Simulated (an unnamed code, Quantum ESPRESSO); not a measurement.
**ZrO2 (P4_2/nmc): third-order response**

Aim: Raman and infrared lines of ZrO2 (P4_2/nmc).

Main program and level: Quantum ESPRESSO 8.0 development, patched; DFT LDA, scalar-relativistic, plane waves, PseudoDojo norm-conserving pseudopotentials.

## 1. The starting structure

It takes space group P4_2/nmc (No. 137, tetragonal). Conventional cell: a = 3.596 Å, b = 3.596 Å, c = 5.177 Å, α = 90.00°, β = 90.00°, γ = 90.00°. Nearest to Zr lie 8 O at 2.08 to 2.37 Å. Nearest to O lie 4 Zr at 2.08 to 2.37 Å. Farther neighbours and most contacts between anions are not listed.

## 2. A first look

Before anything dear is run, a loose run with smearing shows whether this is a metal and how far the cell is from rest.

The input, probe.in:

```
&control
   calculation = 'scf'
   prefix = 'x'
   outdir = './tmp'
   pseudo_dir = './pseudo'
   tprnfor = .true.
   tstress = .true.
   verbosity = 'high'
/
&system
   ibrav = 0
   nat = 6
   ntyp = 2
   ecutwfc = 84.0
   occupations = 'smearing'
   smearing = 'gaussian'
   degauss = 0.01
/
&electrons
   conv_thr = 1.0d-07
   mixing_beta = 0.7
   electron_maxstep = 100
/
ATOMIC_SPECIES
 Zr     91.2240  Zr.upf
 O      15.9990  O.upf
CELL_PARAMETERS angstrom
     3.596100000    0.000000000    0.000000000
     0.000000000    3.596100000    0.000000000
     0.000000000    0.000000000    5.177000000
ATOMIC_POSITIONS crystal
 Zr     0.000000000   0.000000000   0.000000000
 Zr     0.500000000   0.500000000   0.500000000
 O      0.000000000   0.500000000   0.203000000
 O      0.000000000   0.500000000   0.703000000
 O      0.500000000   0.000000000   0.297000000
 O      0.500000000   0.000000000   0.797000000
K_POINTS automatic
 6 6 4 0 0 0
```

Launch:

```bash
OMP_NUM_THREADS=1 mpirun -n 16 pw.x -nk 16 -in probe.in > probe.out
```

Planned after this: relaxing the cell and atoms; ground state; zone-centre response; modes with the sum rule; sum rules set otherwise (asr simple); sum rules set otherwise: a sum rule for molecules or wires on a crystal; the LO-TO splitting (1 0 0); the LO-TO splitting (0 0 1); modes along a direction of q (1 1 1); the same in the unnamed code; side by side: QE PseudoDojo and the unnamed code, PseudoDojo. Settings of the main run: cutoff 84 Ry, 8×8×6 k-mesh, fixed occupations, response threshold 1.00e-18, field response on, Raman on, q point (0, 0, 0).

Q: Predict the highest optical zone-centre mode; highest mode moved by the LO-TO term; and largest difference from the unnamed code, PseudoDojo.

The largest Raman activity of ZrO2 (P4_2/nmc) lies at 266 cm⁻¹ and the strongest infrared line at 442 cm⁻¹ (transverse modes). At the LDA level the optical modes of ZrO2 (P4_2/nmc) at the zone centre (no LO-TO term) run from 144 to 663 cm⁻¹. Along the directions run, the highest mode that the macroscopic field moves lies at 730 cm⁻¹.

| Item | Value |
| --- | --- |
| volume per atom | 10.8 Å³ |
| gap on the k-mesh | 3.98 eV |
| highest optical zone-centre mode (no LO-TO term) | 663.4 cm⁻¹ |
| lowest optical zone-centre mode | 143.7 cm⁻¹ |
| highest mode moved by the LO-TO term | 730.4 cm⁻¹ |
| mean high-frequency dielectric constant | 5.57 |
| largest Born charge in size (third of the trace) | 5.52 e |
| mean static dielectric constant | 40.0 |
| imaginary optical modes at the zone centre (no q mesh in this session) | none |
| largest difference from the unnamed code, PseudoDojo | 0.06 cm⁻¹ |

Lattice motion raises the mean dielectric constant from 5.565 to 40.04. The Born charge of O is -2.763 e against a formal charge of -2: displacements drive charge along the bonds, a mark of mixed ionic and covalent bonding and of large LO-TO splittings. Of the 15 optical modes, 9 are Raman active alone, 5 are infrared active alone and 1 is silent; inversion symmetry keeps the two sets apart. QE PseudoDojo and the unnamed code, PseudoDojo agree to 0.06 cm⁻¹ (0.009 % of the highest mode compared) on all solved modes but the acoustic ones at Γ, without the LO-TO term. These are harmonic frequencies at zero temperature: anharmonic shifts and linewidths and thermal expansion are left out. The build is a development version in which the Raman tensors of release 7.5 are mended; dynmat.x leaves out the electro-optic term of LO lines.

Wall times in the study that this comes from, which may hold more runs than are used here (LDA, ZrO2, 6 atoms), on shared hosts:

| program | run | k-mesh | cutoff | hardware | runs | wall time |
| --- | --- | --- | --- | --- | --- | --- |
| unnamed code | DFPT phonons and Raman tensors | 8×8×6 | 1142.9 eV | 16 threads of Intel Xeon 6975P-C (Granite Rapids) | 1 | 1.9 min |

Each time is that of one step. Some steps read the files of earlier runs, which need not all be listed here.

[Host names and launcher messages were left out of these logs when they were recorded.]

[Logs are printed without paths, hosts, clocks, repeated set-up lines and the standing remarks that a program may print on its own settings, such as how far it seeks lower states.]

[Hosts, paths, dates, database ids (printed as entryN), source tags and the programs' standing remarks are cut or masked in the printed files.]
